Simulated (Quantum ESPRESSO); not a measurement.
# The (001) face of hcp Ru (6-atom slab): surface electronic structure, part 3 of 4

How far below the vacuum do the levels of the (001) face of hcp Ru (6-atom slab) lie, and where along the normal do they sit?

What experiments report for this system:
- Relaxation, contraction of outermost layer spacing, clean surface (positive means contraction): 2 % (LEED; clean surface, earlier work; literature value quoted for comparison; positive number means contraction). Quoted in “The Adsorption of Atomic Nitrogen on Ru(0001): Geometry and Energetics”, 1996, arxiv:cond-mat/9612024.
- Core-level shift, Ru 3d5/2 second-layer atom S2 relative to bulk, clean surface: 133 meV (high-resolution XPS; clean single-crystal surface). “O- and H- induced surface core level shifts on Ru(0001): Prevalence of the additivity rule”, 2008, arxiv:0810.2977.
- Band energy, upward dispersing band B around Gamma relative to Fermi level: -6 eV (ARPES, 40 eV photons; clean single-crystal surface; 300 K; Rounded band position; surface has residual carbon contamination). “Electronic band structure of ultimately thin silicon oxide on Ru(0001)”, 2019, arxiv:1902.04514.

Quantum ESPRESSO 7.5; DFT, PBEsol, plane waves, ultrasoft GBRV pseudopotentials, scalar-relativistic.

So far, work function, upper face (eV): step 4 (planar potential and vacuum level) 5.14.

## 5. Bands by layer

The bands are solved at chosen points on the fixed potential, and their plane-wave coefficients give each state's share by layer.

The input, bands.in:

```
&control
  calculation = 'bands'
  prefix = 'pes'
  outdir = './tmp'
  pseudo_dir = './pp'
  verbosity = 'high'
/
&system
  ibrav = 0
  nat = 6
  ntyp = 1
  ecutwfc = 40.0
  ecutrho = 200.0
  occupations = 'smearing'
  nbnd = 56
  smearing = 'fd'
  degauss = 0.00367
/
&electrons
  conv_thr = 3.6e-08
  mixing_beta = 0.3
  electron_maxstep = 120
  mixing_mode = 'local-TF'
  diago_full_acc = .true.
/
ATOMIC_SPECIES
Ru 101.0700 ru_pbesol_v1.2.uspp.F.UPF
CELL_PARAMETERS angstrom
 2.706000040 0.000000000 0.000000000
 1.353000020 2.343463690 0.000000000
 0.000000000 0.000000000 24.702230120
ATOMIC_POSITIONS crystal
Ru 0.000000000 0.000000000 0.711227360
Ru 0.666666670 0.666666670 0.628924810
Ru 0.000000000 0.000000000 0.543324960
Ru 0.666666670 0.666666670 0.456675040
Ru 0.000000000 0.000000000 0.371075190
Ru 0.666666670 0.666666670 0.288772640
K_POINTS crystal
48
 -0.33333333 0.33333333 0.00000000 1
 -0.36666667 0.31666667 0.00000000 1
 -0.40000000 0.30000000 0.00000000 1
 -0.43333333 0.28333333 0.00000000 1
 -0.46666667 0.26666667 0.00000000 1
 0.50000000 0.25000000 0.00000000 1
 ! [... 40 more points ...]
 -0.36666667 0.26666667 0.00000000 1
 -0.35000000 0.30000000 0.00000000 1
```

Started as:

```console
$ OMP_NUM_THREADS=1 mpirun -n 4 pw.x -nk 4 -in bands.in > bands.out
```

The program printed:

```text
[banner, memory and clock lines left out]
Program PWSCF v.7.5 starts

          URL

     Atomic positions and unit cell read from directory:
     ./tmp/pes.save/

     Message from routine setup:
     using ibrav=0 with symmetry is DISCOURAGED, use correct ibrav instead

     G-vector sticks info

     bravais-lattice index     =            0
     lattice parameter (alat)  =       5.1136  a.u.
     unit-cell volume          =    1057.1066 (a.u.)^3
     number of atoms/cell      =            6
     number of atomic types    =            1
     number of electrons       =        96.00
     number of Kohn-Sham states=           56
     kinetic-energy cutoff     =      40.0000  Ry
     charge density cutoff     =     200.0000  Ry
     Exchange-correlation= SLA  PW   PSX  PSC
                           (   1   4  10   8   0   0   0)

     celldm(1)=   5.113599  celldm(2)=   0.000000  celldm(3)=   0.000000
     celldm(4)=   0.000000  celldm(5)=   0.000000  celldm(6)=   0.000000

     crystal axes: (cart. coord. in units of alat)
               a(1) = (   1.000000   0.000000   0.000000 )
               a(2) = (   0.500000   0.866025   0.000000 )
               a(3) = (   0.000000   0.000000   9.128688 )

     reciprocal axes: (cart. coord. in units 2 pi/alat)
               b(1) = (  1.000000 -0.577351  0.000000 )
               b(2) = (  0.000000  1.154701  0.000000 )
               b(3) = (  0.000000  0.000000  0.109545 )

     PseudoPot. # 1 for Ru read from file:
     ./pp/ru_pbesol_v1.2.uspp.F.UPF
     Pseudo is Ultrasoft + core correction, Zval = 16.0
     Generated by new atomic code, or converted to UPF format
     Using radial grid of  967 points,  6 beta functions with:
                l(1) =   0
                l(2) =   0
                l(3) =   1
                l(4) =   1
                l(5) =   2
                l(6) =   2
     Q(r) pseudized with  8 coefficients,  rinner =    1.300   1.300   1.300
                                                       1.300   1.300

     atomic species   valence    mass     pseudopotential
     Ru               16.00   101.07000     Ru( 1.00)

     12 Sym. Ops., with inversion, found ( 6 have fractional translation)

                                    s                        frac. trans.

      isym =  1     identity

 cryst.   s( 1) = (     1          0          0      )
                  (     0          1          0      )
                  (     0          0          1      )

 cart.    s( 1) = (  1.0000000  0.0000000  0.0000000 )
                  (  0.0000000  1.0000000  0.0000000 )
                  (  0.0000000  0.0000000  1.0000000 )

      isym =  2     180 deg rotation - cart. axis [1,0,0]

 cryst.   s( 2) = (     1          0          0      )    f =(  0.3333333 )
                  (     1         -1          0      )       (  0.3333333 )
                  (     0          0         -1      )       (  0.0000000 )

 cart.    s( 2) = (  1.0000000  0.0000000  0.0000000 )    f =(  0.5000000 )
                  (  0.0000000 -1.0000000  0.0000000 )       (  0.2886750 )
                  (  0.0000000  0.0000000 -1.0000000 )       (  0.0000000 )

      isym =  3     120 deg rotation - cryst. axis [0,0,1]

 cryst.   s( 3) = (    -1          1          0      )
                  (    -1          0          0      )
                  (     0          0          1      )

 cart.    s( 3) = ( -0.5000000 -0.8660258  0.0000000 )
                  (  0.8660250 -0.5000000  0.0000000 )
                  (  0.0000000  0.0000000  1.0000000 )

      isym =  4     120 deg rotation - cryst. axis [0,0,-1]

 cryst.   s( 4) = (     0         -1          0      )
                  (     1         -1          0      )
                  (     0          0          1      )

 cart.    s( 4) = ( -0.5000000  0.8660258  0.0000000 )
                  ( -0.8660250 -0.5000000  0.0000000 )
                  (  0.0000000  0.0000000  1.0000000 )

      isym =  5     180 deg rotation - cryst. axis [0,1,0]

 cryst.   s( 5) = (     0         -1          0      )    f =(  0.3333333 )
                  (    -1          0          0      )       (  0.3333333 )
                  (     0          0         -1      )       (  0.0000000 )

 cart.    s( 5) = ( -0.5000000 -0.8660258  0.0000000 )    f =(  0.5000000 )
                  ( -0.8660250  0.5000000  0.0000000 )       (  0.2886750 )
                  (  0.0000000  0.0000000 -1.0000000 )       (  0.0000000 )

      isym =  6     180 deg rotation - cryst. axis [1,1,0]

 cryst.   s( 6) = (    -1          1          0      )    f =(  0.3333333 )
                  (     0          1          0      )       (  0.3333333 )
                  (     0          0         -1      )       (  0.0000000 )

 cart.    s( 6) = ( -0.5000000  0.8660258  0.0000000 )    f =(  0.5000000 )
                  (  0.8660250  0.5000000  0.0000000 )       (  0.2886750 )
                  (  0.0000000  0.0000000 -1.0000000 )       (  0.0000000 )

      isym =  7     inversion

 cryst.   s( 7) = (    -1          0          0      )    f =(  0.3333333 )
                  (     0         -1          0      )       (  0.3333333 )
                  (     0          0         -1      )       (  0.0000000 )

 cart.    s( 7) = ( -1.0000000  0.0000000  0.0000000 )    f =(  0.5000000 )
                  (  0.0000000 -1.0000000  0.0000000 )       (  0.2886750 )
                  (  0.0000000  0.0000000 -1.0000000 )       (  0.0000000 )

      isym =  8     inv. 180 deg rotation - cart. axis [1,0,0]

 cryst.   s( 8) = (    -1          0          0      )
                  (    -1          1          0      )
                  (     0          0          1      )

 cart.    s( 8) = ( -1.0000000  0.0000000  0.0000000 )
                  (  0.0000000  1.0000000  0.0000000 )
                  (  0.0000000  0.0000000  1.0000000 )

      isym =  9     inv. 120 deg rotation - cryst. axis [0,0,1]

 cryst.   s( 9) = (     1         -1          0      )    f =(  0.3333333 )
                  (     1          0          0      )       (  0.3333333 )
                  (     0          0         -1      )       (  0.0000000 )

 cart.    s( 9) = (  0.5000000  0.8660258  0.0000000 )    f =(  0.5000000 )
                  ( -0.8660250  0.5000000  0.0000000 )       (  0.2886750 )
                  (  0.0000000  0.0000000 -1.0000000 )       (  0.0000000 )

      isym = 10     inv. 120 deg rotation - cryst. axis [0,0,-1]

 cryst.   s(10) = (     0          1          0      )    f =(  0.3333333 )
                  (    -1          1          0      )       (  0.3333333 )
                  (     0          0         -1      )       (  0.0000000 )

[...]
Dense  grid:    50623 G-vectors     FFT dimensions: (  24,  24, 216)

     Smooth grid:    36157 G-vectors     FFT dimensions: (  24,  24, 192)

     Dynamical RAM for                 wfc:       3.86 MB

     Dynamical RAM for     wfc (w. buffer):       3.86 MB

     Dynamical RAM for           str. fact:       0.77 MB

     Dynamical RAM for           local pot:       0.00 MB

     Dynamical RAM for          nlocal pot:       7.44 MB

     Dynamical RAM for                qrad:       1.14 MB

     Dynamical RAM for          rho,v,vnew:       5.16 MB

     Dynamical RAM for           G-vectors:       3.17 MB

     Dynamical RAM for          h,s,v(r/c):       0.57 MB

     Dynamical RAM for          <psi|beta>:       0.09 MB

     Dynamical RAM for                 psi:       7.72 MB

     Dynamical RAM for                hpsi:       7.72 MB

     Dynamical RAM for                spsi:       7.72 MB

     Dynamical RAM for      wfcinit/wfcrot:       7.79 MB

     Dynamical RAM for           addusdens:      37.65 MB

     The potential is recalculated from file :
     ./tmp/pes.save/charge-density

     negative rho (up, down):  4.567E-01 0.000E+00
     Starting wfcs are   78 randomized atomic wfcs

     Band Structure Calculation
     Davidson diagonalization with overlap

     Computing kpt #:     1  of    12 on this pool

     Computing kpt #:     2  of    12 on this pool

     Computing kpt #:     3  of    12 on this pool

     Computing kpt #:     4  of    12 on this pool

     Computing kpt #:     5  of    12 on this pool

     Computing kpt #:     6  of    12 on this pool

     Computing kpt #:     7  of    12 on this pool

     Computing kpt #:     8  of    12 on this pool

     Computing kpt #:     9  of    12 on this pool

     Computing kpt #:    10  of    12 on this pool

     Computing kpt #:    11  of    12 on this pool

     Computing kpt #:    12  of    12 on this pool

     ethr =  3.75E-11,  avg # of iterations = 36.2

     End of band structure calculation

          k =-0.3333 0.5774 0.0000 (  4491 PWs)   bands (ev):

   -63.2273 -63.2273 -62.9810 -62.9810 -62.7539 -62.7539 -33.6021 -33.6021
   -33.5249 -33.5130 -33.5130 -33.5081 -33.2580 -33.2128 -33.2128 -33.0931
   -32.9324 -32.9301 -32.9173 -32.9173 -32.8071 -32.8071 -32.7124 -32.7124
     4.2305   4.6380   5.0981   5.0981   5.2747   5.2747   5.4190   5.7652
     5.7652   5.8069   5.9731   6.9547   6.9547   7.1776   7.1776   7.6176
     7.6560   7.6718   7.6718   8.6588   8.7071   9.0672  10.0970  10.5612
    10.5612  10.9801  10.9801  11.0238  11.1016  11.1016  17.1714  17.1717

          k =-0.3667 0.5774 0.0000 (  4505 PWs)   bands (ev):

   -63.2278 -63.2278 -62.9846 -62.9783 -62.7543 -62.7543 -33.6143 -33.6106
   -33.5268 -33.5249 -33.4964 -33.4892 -33.2590 -33.2121 -33.2113 -33.0852
   -32.9492 -32.9332 -32.9126 -32.8971 -32.8122 -32.7953 -32.7158 -32.7090
     4.2329   4.6033   5.0232   5.0854   5.2363   5.3207   5.4921   5.6486
     5.7093   5.8736   6.0313   6.9469   6.9748   7.1119   7.1622   7.5899
     7.6039   7.7767   7.7797   8.6431   8.6848   9.0611  10.0928  10.5436
    10.5526  10.8508  11.0342  11.0671  11.1552  11.2000  16.4729  17.0405

          k =-0.4000 0.5774 0.0000 (  4517 PWs)   bands (ev):

   -63.2296 -63.2296 -62.9893 -62.9763 -62.7556 -62.7556 -33.6333 -33.6273
   -33.5379 -33.5284 -33.4727 -33.4552 -33.2622 -33.2158 -33.1966 -33.0658
[...]
k =-0.4333 0.5774 0.0000 (  4521 PWs)   bands (ev):

[...]
k =-0.4667 0.5774 0.0000 (  4525 PWs)   bands (ev):

[...]
k = 0.5000 0.0000 0.0000 (  4529 PWs)   bands (ev):

[...]
k = 0.4667-0.0000 0.0000 (  4515 PWs)   bands (ev):

[...]
k = 0.4333 0.0000 0.0000 (  4529 PWs)   bands (ev):

[...]
k = 0.4000 0.0000 0.0000 (  4511 PWs)   bands (ev):

[...]
k = 0.3667-0.0000 0.0000 (  4515 PWs)   bands (ev):

[...]
k = 0.3333 0.0000 0.0000 (  4515 PWs)   bands (ev):

[...]
k = 0.3000-0.0000 0.0000 (  4497 PWs)   bands (ev):

[...]
k = 0.2667-0.0000 0.0000 (  4477 PWs)   bands (ev):

[...]
k = 0.2333 0.0000 0.0000 (  4493 PWs)   bands (ev):

[...]
k = 0.2000 0.0000 0.0000 (  4477 PWs)   bands (ev):

[...]
k = 0.1667-0.0000 0.0000 (  4471 PWs)   bands (ev):

[...]
k = 0.1333 0.0000 0.0000 (  4459 PWs)   bands (ev):

[...]
k = 0.1000 0.0000 0.0000 (  4475 PWs)   bands (ev):

[...]
k = 0.0667-0.0000 0.0000 (  4481 PWs)   bands (ev):

[...]
k = 0.0333 0.0000 0.0000 (  4485 PWs)   bands (ev):

[...]
k = 0.0000 0.0000 0.0000 (  4461 PWs)   bands (ev):

[...]
k = 0.0278-0.0160 0.0000 (  4487 PWs)   bands (ev):

[...]
k = 0.0556-0.0321 0.0000 (  4493 PWs)   bands (ev):

[...]
k = 0.0833-0.0481 0.0000 (  4471 PWs)   bands (ev):

[...]
k = 0.1111-0.0642 0.0000 (  4447 PWs)   bands (ev):

[...]
k = 0.1389-0.0802 0.0000 (  4457 PWs)   bands (ev):

[...]
k = 0.1667-0.0962 0.0000 (  4463 PWs)   bands (ev):

[...]
k = 0.1944-0.1123 0.0000 (  4479 PWs)   bands (ev):

[...]
k = 0.2222-0.1283 0.0000 (  4511 PWs)   bands (ev):

[...]
k = 0.2500-0.1443 0.0000 (  4515 PWs)   bands (ev):

[...]
k = 0.2778-0.1604 0.0000 (  4541 PWs)   bands (ev):

[...]
k = 0.3056-0.1764 0.0000 (  4539 PWs)   bands (ev):

[...]
k = 0.3333-0.1925 0.0000 (  4537 PWs)   bands (ev):

[...]
k = 0.3611-0.2085 0.0000 (  4539 PWs)   bands (ev):

[...]
k = 0.3889-0.2245 0.0000 (  4547 PWs)   bands (ev):

[...]
k = 0.4167-0.2406 0.0000 (  4543 PWs)   bands (ev):

[...]
k = 0.4444-0.2566 0.0000 (  4537 PWs)   bands (ev):

[...]
k = 0.4722-0.2726 0.0000 (  4534 PWs)   bands (ev):

[...]
k = 0.5000-0.2887 0.0000 (  4522 PWs)   bands (ev):

[...]
k =-0.4833 0.3175 0.0000 (  4528 PWs)   bands (ev):

[...]
k =-0.4667 0.3464 0.0000 (  4538 PWs)   bands (ev):

[...]
k =-0.4500 0.3753 0.0000 (  4532 PWs)   bands (ev):

[...]
k =-0.4333 0.4041 0.0000 (  4526 PWs)   bands (ev):

[...]
k =-0.4167 0.4330 0.0000 (  4533 PWs)   bands (ev):

[...]
k =-0.4000 0.4619 0.0000 (  4531 PWs)   bands (ev):

[...]
k =-0.3833 0.4907 0.0000 (  4529 PWs)   bands (ev):

[...]
k =-0.3667 0.5196 0.0000 (  4497 PWs)   bands (ev):

[...]
10.5841  10.8331  11.0635  11.0940  11.2567  11.2897  16.1769  16.7389

          k =-0.3500 0.5485 0.0000 (  4509 PWs)   bands (ev):

   -63.2278 -63.2278 -62.9844 -62.9784 -62.7543 -62.7543 -33.6174 -33.6110
   -33.5352 -33.5146 -33.4983 -33.4870 -33.2578 -33.2247 -33.2008 -33.0846
   -32.9484 -32.9371 -32.9100 -32.8976 -32.8112 -32.7954 -32.7157 -32.7093
     4.2297   4.5912   4.9952   5.1208   5.2600   5.2756   5.4996   5.6205
     5.6898   5.9071   6.0445   6.9057   7.0294   7.1085   7.1277   7.5813
     7.5875   7.8058   7.8182   8.6544   8.6901   9.0703  10.0985  10.5579
    10.5640  10.8742  11.0339  11.0643  11.1315  11.1841  16.6667  17.0079

     XML data file, pseudopotentials, collected wavefunctions

                                        0.00s GPU  (     409 calls)
```

It took 49 s on 4 MPI ranks of Arm Neoverse V2, shared host; 3.2 min of CPU time.

A(k,E), total over k along the path and E. Zero: Fermi level.

Values in eV⁻¹, 12 rows by 16 columns, each cell a mean:
```
 0.0  0.2  0.7  0.0  0.0  0.0  0.0  0.0  0.0  0.0  0.0  0.1  0.5  0.9  0.0  0.0
 0.1  0.3  1.4  0.2  0.1  0.0  0.0  0.0  0.0  0.1  0.1  1.4  3.5  0.7  0.2  0.1
 4.7  4.4  4.2  2.5  1.1  0.8  0.9  0.7  1.0  1.5  3.0  7.5  6.6  6.5  5.2  4.9
 3.4  3.4  2.6  4.0  2.6  2.9  4.3  3.8  2.7  3.1  6.0  3.5  1.9  2.5  2.8  3.3
 1.1  1.1  2.5  3.5  4.6  4.0  3.4  3.5  3.2  4.8  3.3  2.5  3.0  3.3  2.2  1.2
 2.5  3.6  3.1  4.0  5.9  5.4  3.3  4.6  6.7  5.6  4.0  3.8  3.2  2.9  3.7  2.9
 6.4  5.1  5.2  4.8  6.8  9.2 11.7 10.3  7.8  5.9  5.1  2.7  2.1  2.1  3.5  5.8
 2.1  3.5  4.1  4.5  4.3  4.5  3.7  4.2  4.7  3.6  1.9  1.9  2.2  2.9  4.1  2.5
 7.1  5.4  4.5  4.9  2.7  0.2  0.1  0.2  0.9  3.0  3.7  3.7  3.1  3.6  3.8  7.1
 2.9  4.2  4.7  4.1  3.3  2.1  0.9  1.5  3.3  3.5  3.7  2.7  2.3  2.8  4.6  2.9
 0.2  0.2  0.1  0.6  1.6  2.2  3.4  2.8  1.8  1.9  2.4  3.8  4.7  3.6  0.9  0.2
 0.0  0.0  0.0  0.0  0.5  1.6  1.2  1.6  1.1  0.1  0.1  0.1  0.1  0.1  0.1  0.0
```
Columns: k along the path (Å⁻¹) from 0 to 3.66; rows upwards: E (eV) from -7.7 to 3.7.

[end of part 3 of 4]

[Logs are printed without paths, hosts, clocks, repeated set-up lines and the standing remarks that a program may print on its own settings, such as how far it seeks lower states.]

[Hosts, paths, dates, database ids (printed as entryN), source tags and the programs' standing remarks are cut or masked in the printed files.]

[Maps of the electrostatic potential energy from the unnamed code leave out the sawtooth potential of an applied field or a dipole correction, so their vacuum need not be flat; work functions include it.]
